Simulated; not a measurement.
# Eu with antiparallel moments: spectral function in the small cell's zone, part 2 of 2

Aim: the bands of Eu with antiparallel moments unfolded onto the small cell's zone, to see what the magnetic order does to them. Spin–orbit coupling is left out of the bands unless a step names it.

DFT, LDA+U, plane-wave PAW, default files, scalar-relativistic.

So far: Set-up; Unfolding onto the small cell.

The database entry behind the starting cell differs from later determinations by our own check (about 0.5 % long), so it need not match the best structure at ambient conditions.

## 2. Unfolding onto the small cell (continued)

Broadened DOS, unweighted empty DOS against E, zero at the Fermi level; read off at these points:

E (eV), broadened DOS, unweighted empty DOS (states/eV/cell) and a bar:
```
    -0.93       0.00 
    -0.72       0.00 
    -0.53       0.01 
    -0.33       0.11 #
    -0.12       0.49 ###
    -0.03       0.83 ####
     0.07       1.27 #######
     0.17       1.82 ##########
     0.38       3.28 ##################
     0.57       4.84 ##########################
     0.78       5.50 ##############################
     0.97       5.05 ############################
     1.18       4.24 #######################
     1.38       3.54 ###################
     1.57       2.99 ################
     1.77       2.57 ##############
     1.98       2.13 ############
     2.08       1.91 ##########
     2.27       1.71 #########
     2.48       1.93 ###########
     2.67       2.35 #############
     2.88       2.76 ###############
     3.08       3.13 #################
```

The spectra weight each projected shell by its atomic cross section (Dirac–Hartree–Slater) and angular factor, for unpolarised light with the analyser at 90° from the beam. Broadening, on top of any smearing of the DOS itself: a Gaussian of 0.45 eV and a Lorentzian of 0.2 eV plus 0.03 times the binding energy (full widths), Fermi edge at 300 K. Curves are cut 10 eV under the photon energy, above any shell that the free atom's threshold puts out of reach, or at the lower edge of the window: 11.2 eV at 21.2 eV, 21.9 eV at 150 eV, 21.9 eV at 1253.6 eV, 21.9 eV at 1486.7 eV and 21.9 eV at 9251.7 eV. A star in tables and legends marks shells that hold the states left over by the projection (0.1 % of the filled ones), a stand-in for orbitals that the files don't project on. Dipole terms alone, which is rough above 3 keV; no background, satellites or final-state effects.

Share of each shell in the spectrum's area (%), by photon energy:

```tsv
shell	21.2 eV	150 eV	1253.6 eV	1486.7 eV	9251.7 eV
Eu 6s	0.2	0.1	0.4	0.5	1.8
Eu 5p	0.0	3.7	34.0	41.2	93.4
Eu 5d	63.4	0.1	2.2	2.5	1.3
Eu 4f	36.2	96.1	63.3	55.9	3.4
```

Cross sections used, in Mb an electron:

```tsv
shell	21.2 eV	150 eV	1253.6 eV	1486.7 eV	9251.7 eV
Eu 6s	0.012	0.0043	1.9e-4	1.4e-4	4.7e-6
Eu 5p	-	0.031	0.0023	0.0017	3.8e-5
Eu 5d	2.6	0.0040	8.0e-4	5.5e-4	2.9e-6
Eu 4f	0.21	0.62	0.0041	0.0022	1.4e-6
```

States with weight above 0.08 nearest the zero at Γ of the zone, within the window kept, -3.8 to 3.7 eV (levels that the program groups as degenerate share a row):

```tsv
E (eV)	weight, total	spin
-2.70	0.50	up
-2.70	0.50	down
0.89	0.08	down
0.89	0.08	up
2.20	0.98	down
2.20	0.98	up
2.23	0.97	down
2.23	0.97	up
2.39	0.92	down
2.39	0.92	up
```

States with weight above 0.08 nearest the zero at H of the zone, within the window kept, -3.8 to 3.7 eV (levels that the program groups as degenerate share a row):

```tsv
E (eV)	weight, total	spin
-2.73	0.50	down
-2.73	0.50	up
-2.72	0.49	down
-2.72	0.49	up
-2.71	0.50	down
-2.71	0.50	up
-0.38	0.99	down
-0.38	0.99	up
-0.35	0.96	down
-0.35	0.96	up
```

States with weight above 0.08 nearest the zero at N of the zone, within the window kept, -3.8 to 3.7 eV (levels that the program groups as degenerate share a row):

```tsv
E (eV)	weight, total	spin
-1.06	0.50	down
-1.06	0.50	up
0.80	0.50	down
0.80	0.50	up
0.82	0.50	down
0.82	0.50	up
1.15	0.50	down
1.15	0.50	up
1.18	0.50	down
1.18	0.50	up
```

States with weight above 0.08 nearest the zero at P of the zone, within the window kept, -3.8 to 3.7 eV (levels that the program groups as degenerate share a row):

```tsv
E (eV)	weight, total	spin
-2.75	0.50	down
-2.75	0.50	up
-2.75	0.50	up
-2.74	0.50	down
0.45	0.96	down
0.45	0.96	up
0.49	0.99	down
0.49	0.99	up
0.50	0.98	down
0.50	0.98	up
```

At the Fermi level the DOS is 1.73 states/eV a cell, and on the broadened curves Eu 5d holds 91 % of the total there.

## 3. The host crystal

System of this step: Eu. The structure is cubic, space group Im-3m (No. 229). Conventional cell: a = 4.606 Å, b = 4.606 Å, c = 4.606 Å, α = 90.00°, β = 90.00°, γ = 90.00°. Eu has 8 Eu at 3.99 Å nearest.

The perfect host is the reference for the supercell.

input.yaml

```yaml
crystal:
  lattice:
    - [-2.303, 2.303, 2.303]
    - [2.303, -2.303, 2.303]
    - [2.303, 2.303, -2.303]
  atoms:
    - { symbol: Eu, position: [0.0, 0.0, 0.0], spin: 7.0 }
magnetization:
  spin_polarized: true
kpoints:
  mp_grid: { grid: [12, 12, 12] }
  band_path:
    path:
      - [[0.0, 0.0, 0.0], [0.5, -0.5, 0.5], [0.0, 0.0, 0.5], [0.0, 0.0, 0.0], [0.25, 0.25, 0.25], [0.5, -0.5, 0.5]]
      - [[0.25, 0.25, 0.25], [0.0, 0.0, 0.5]]
    npoints: 11
scf:
  occupations: { method: fermi_dirac, width: 0.05 }
  n_extra_bands: 12
hamiltonian:
  xc: lda
  pseudopotentials: { kind: paw }
  hubbard: [{ species: Eu, l: f, u_eff: 6 }]
output:
  forces: true
  stress: true
  dos:
    projected: true
    de: 0.05
    e_range: [-30, 12]
    nscf_kmesh: { grid: [18, 18, 18] }
  fatbands: true
```

Started as:

```sh
> dft run input.yaml --threads 2 --pin off --max-ram 6144MiB --backend cpu --events-out ev --progress --plain --runs-dir out
```

Numbers of over 12 decimals in the logs are rounded to 6 here.

Output:

```text
[...]
Crystal: 1 atoms, lattice volume = 48.859 Å³
Basis set: ecut = 420 eV, 959 PW (Γ)
Bands: 21, of which v1, the nominal top of the filled ones, is band 9 counted from 1 (8 counted from 0)
Symmetry: 48 space group operations
[...]
k-points: 72 of 1728
[...]
SCF iter   1: F=—  HF=-8563.663141 eV  |F-HF|=—  |Δ(HF+E_count)|=         —  Δρ=6.11e-2 (↑6.11e-2 ↓3.23e-2)  dr2=1.77e0  dr2_m=5.43e-1  M=7.182 μB ∫|m|=7.182 μB  β_m=0.30  ethr=3.10e-3  ⟨swp⟩=5.4  Hψ=13914  notcnv=0  defer=90
[...]
SCF iter   4: F=-8565.302580 eV  HF=-8565.302580 eV  |F-HF|=2.35e-8  |Δ(HF+E_count)|=   7.61e-8  Δρ=6.45e-6 (↑6.45e-6 ↓3.26e-6)  dr2=3.10e-8  dr2_m=5.24e-9  M=7.298 μB ∫|m|=7.298 μB  ethr=1.43e-10  ⟨swp⟩=2.0  Hψ=8502  notcnv=0
SCF 1 converged in 4 iterations: F = -8565.302580 eV  dr2 = 3.10e-8
[...]
NSCF: frozen V_eff on 68 k-points
[...]
SCF converged after 11 iterations (7 of them in the search for the orbital order of the open f shells)
an eigenvalue changed by more than its tolerance at an iteration that met the thresholds in force, so the SCF went on 2 times, its first undamped step at iteration 3 of the SCF that gives the result: the last check found none over its tolerance
Magnetization: 7.2978 μB (12.1489 up, 4.8511 down)
Absolute magnetization: 7.2978 μB (∫|ρ↑−ρ↓|, with the PAW one-centre terms)
[...]
Per-site moments (μB) at R_I (Å): [(7.116329, 1.645427)]
Free energy (F): -8565.302580 eV
[...]
Internal energy: -8565.292080 eV  (E = F + TS)
E sigma→0 (E₀):  -8565.297330 eV
Entropy (-TS):   -0.010499 eV (-10.499 meV/atom)
Fermi energy:    7.377756 eV
[...]
--- Stress (GPa, compression-positive) ---
       -2.297906      -0.000000       0.000000
       -0.000000      -2.297906       0.000000
       -0.000000       0.000000      -2.297906
  P = ⅓ Tr σ = -2.2979 GPa (-22.979 kbar)
--- Band table (eV; the first three rows and the last of 144) ---
  k-point 0 ↑: bands = [... 5 lower, 4.4325, 4.4325, 4.4325, 4.5805, 4.5805, 4.5805, 4.6280, 9.1231, ... 8 higher]
  k-point 1 ↑: bands = [... 5 lower, 4.4357, 4.4383, 4.4403, 4.5742, 4.5772, 4.5783, 4.6194, 9.0238, ... 8 higher]
  k-point 2 ↑: bands = [... 5 lower, 4.4428, 4.4544, 4.4620, 4.5579, 4.5663, 4.5697, 4.6042, 8.7724, ... 8 higher]
  k-point 71 ↓: bands = [... 5 lower, 7.2780, 12.2261, 12.2261, 12.2261, 13.3374, 13.3374, 13.3374, 14.7440, ... 8 higher]
Occupation matrices written to <dir>
```

It took 19 s on 2 threads of Arm Neoverse V1, shared host; peak memory 0.52 GiB.

This step gave:

* free energy: -8565.3026 eV
* energy at zero smearing: -8565.2973 eV
* smearing term TS: 0.01050 eV
* Fermi energy: 7.378 eV
* magnetization: 7.298 μB
* absolute magnetization: 7.298 μB
* site moments: 7.116 μB
* symmetry operations: 48
* pressure: -2.298 GPa
* share of occupied states in no projected shell: 0.0016 of the occupied states in the window
* DOS at the Fermi level: 1.174 states/eV/cell

Electronic bands along the path, in eV, zero at the Fermi level; # counts the bands kept:

```tsv
point	up #8	up #9	up #10	up #11	down #1	down #2	down #3	down #4
Γ	-2.76	1.73	1.73	1.73	-3.53	2.63	2.63	2.63
0.45 of the way	-2.25	1.07	1.71	1.71	-1.64	1.69	2.47	2.47
H	-0.76	-0.76	4.33	4.33	-0.11	-0.11	4.84	4.84
0.45 of the way	-0.51	-0.28	1.81	1.93	0.11	0.36	2.44	2.68
N	-1.51	0.54	0.59	3.08	-0.90	1.22	1.31	4.09
0.45 of the way	-2.76	0.94	0.99	3.03	-2.16	1.62	1.78	4.02
Γ	-2.76	1.73	1.73	1.73	-3.53	2.63	2.63	2.63
0.55 of the way	-2.13	0.59	0.59	3.42	-1.54	1.30	1.30	4.45
P	0.09	0.09	0.09	3.16	0.79	0.79	0.79	3.71
0.45 of the way	-0.02	-0.02	0.01	3.36	0.62	0.64	0.64	4.27
H	-0.76	-0.76	4.33	4.33	-0.11	-0.11	4.84	4.84
jump to P	0.09	0.09	0.09	3.16	0.79	0.79	0.79	3.71
0.45 of the way	-0.76	0.27	0.29	3.41	-0.12	0.96	0.99	4.38
N	-1.51	0.54	0.59	3.08	-0.90	1.22	1.31	4.09
```

Of the projections kept (Eu s, Eu d, Eu f, not projected), the largest for each band there; the rest of the weight can lie on other orbitals:

```tsv
point	up #8	up #9	up #10	up #11	down #1	down #2	down #3	down #4
Γ	Eu f 1.00	Eu d 1.00	Eu d 1.00	Eu d 1.00	Eu s 1.00	Eu d 1.00	Eu d 1.00	Eu d 1.00
H	Eu d 1.00	Eu d 1.00	not projected 1.00	not projected 1.00	Eu d 1.00	Eu d 1.00	not projected 0.91	not projected 0.91
N	Eu d 0.80	Eu d 1.00	not projected 1.00	Eu d 0.92	Eu d 0.79	not projected 0.99	Eu d 1.00	Eu d 0.90
Γ	Eu f 1.00	Eu d 1.00	Eu d 1.00	Eu d 1.00	Eu s 1.00	Eu d 1.00	Eu d 1.00	Eu d 1.00
P	Eu d 0.95	Eu d 0.95	Eu d 0.95	Eu s 0.99	Eu d 0.94	Eu d 0.94	Eu d 0.94	Eu s 0.94
H	Eu d 1.00	Eu d 1.00	not projected 1.00	not projected 1.00	Eu d 1.00	Eu d 1.00	not projected 0.91	not projected 0.91
```

The spectra weight each projected shell by its atomic cross section (Dirac–Hartree–Slater) and angular factor, for unpolarised light with the analyser at 54.7° from the beam. Broadening, on top of any smearing of the DOS itself: a Gaussian of 0.3 eV and a Lorentzian of 0.1 eV plus 0.08 times the binding energy (full widths), Fermi edge at 20 K. Curves are cut 10 eV under the photon energy, above any shell that the free atom's threshold puts out of reach, or at the lower edge of the window: 11.2 eV at 21.2 eV, 21.8 eV at 100 eV, 21.8 eV at 1253.6 eV, 21.8 eV at 1486.7 eV and 21.8 eV at 9251.7 eV. Dipole terms alone, which is rough above 3 keV; no background, satellites or final-state effects.

How the area divides among the shells (%):

```tsv
shell	21.2 eV	100 eV	1253.6 eV	1486.7 eV	9251.7 eV
Eu 6s	0.2	0.1	0.4	0.5	1.7
Eu 5p	0.0	5.4	31.2	37.9	92.6
Eu 5d	67.2	0.3	2.2	2.4	1.5
Eu 4f	32.5	94.2	66.2	59.2	4.2
```

Cross sections used, in Mb an electron:

```tsv
shell	21.2 eV	100 eV	1253.6 eV	1486.7 eV	9251.7 eV
Eu 6s	0.012	0.0070	1.9e-4	1.4e-4	4.7e-6
Eu 5p	-	0.055	0.0023	0.0017	3.8e-5
Eu 5d	2.6	0.013	8.0e-4	5.5e-4	2.9e-6
Eu 4f	0.21	0.80	0.0041	0.0022	1.4e-6
```

This run is spin-polarised, with a net moment of 7.30 μB a cell. At the Fermi level the DOS is 1.17 states/eV a cell, and on the broadened curves Eu 5d holds 89 % of the total there.

## 4. Outcome

| Item | Value |
| --- | --- |
| least gap of the main run, on its meshes and path | under 0.05 eV or none |
| weight of the stored levels near the edges (6 eV each way at most) held by levels of under half a state | 25 %, in 12.0 levels a point |
| strongest listed peak within 13 eV of the zero, at 1486.7 eV | 2.8 eV binding, mostly Eu 4f |
| strongest listed peak within 13 eV of the zero, at 21.2 eV | 2.8 eV binding, mostly Eu 4f |
| Eu 4f centre of the filled part | -2.77 eV (7.0 states an atom) |

What this shows: In Eu with antiparallel moments, 34 % of the unfolded weight of the stored levels near the edges (6 eV each way at most) lies in levels of weight 0.8 or more, which follow one band of the small cell, and 25 % in levels under 0.5; close or degenerate levels can share a band's weight without a visible splitting, and the cell has no clear gap on its mesh. At 21.2 eV the valence spectrum has its highest listed peaks within 10.8 eV at 0.3 eV (Eu 5d) and 2.8 eV (Eu 4f). At 1486.7 eV the valence spectrum has its highest listed peak within 13 eV at 2.8 eV (Eu 4f). The shell named is the one with most of the intensity, cross sections included, not always the one with most states there. The state is magnetic, reached from one typed start. Band theory can't give the multiplets or the screened and unscreened peaks that open f shells show in photoemission, so the f part is a rough guide. Spin–orbit coupling is left out, which matters for the heavy atoms here. Point labels of the unfolded spectra are those of the small cell's ideal zone; band tables of other cells use their own zones, and a strained cell shifts the points a little. In an ordered cell, fractional weights come from the new period, which folds the small cell's bands onto each other and mixes them.

[Logs are printed without paths, hosts, clocks, repeated set-up lines and the standing remarks that a program may print on its own settings, such as how far it seeks lower states.]

[Hosts, paths, dates, database ids (printed as entryN), source tags and the programs' standing remarks are cut or masked in the printed files.]

[Maps of the electrostatic potential energy from the program leave out the sawtooth potential of an applied field or a dipole correction, so their vacuum need not be flat; work functions include it.]
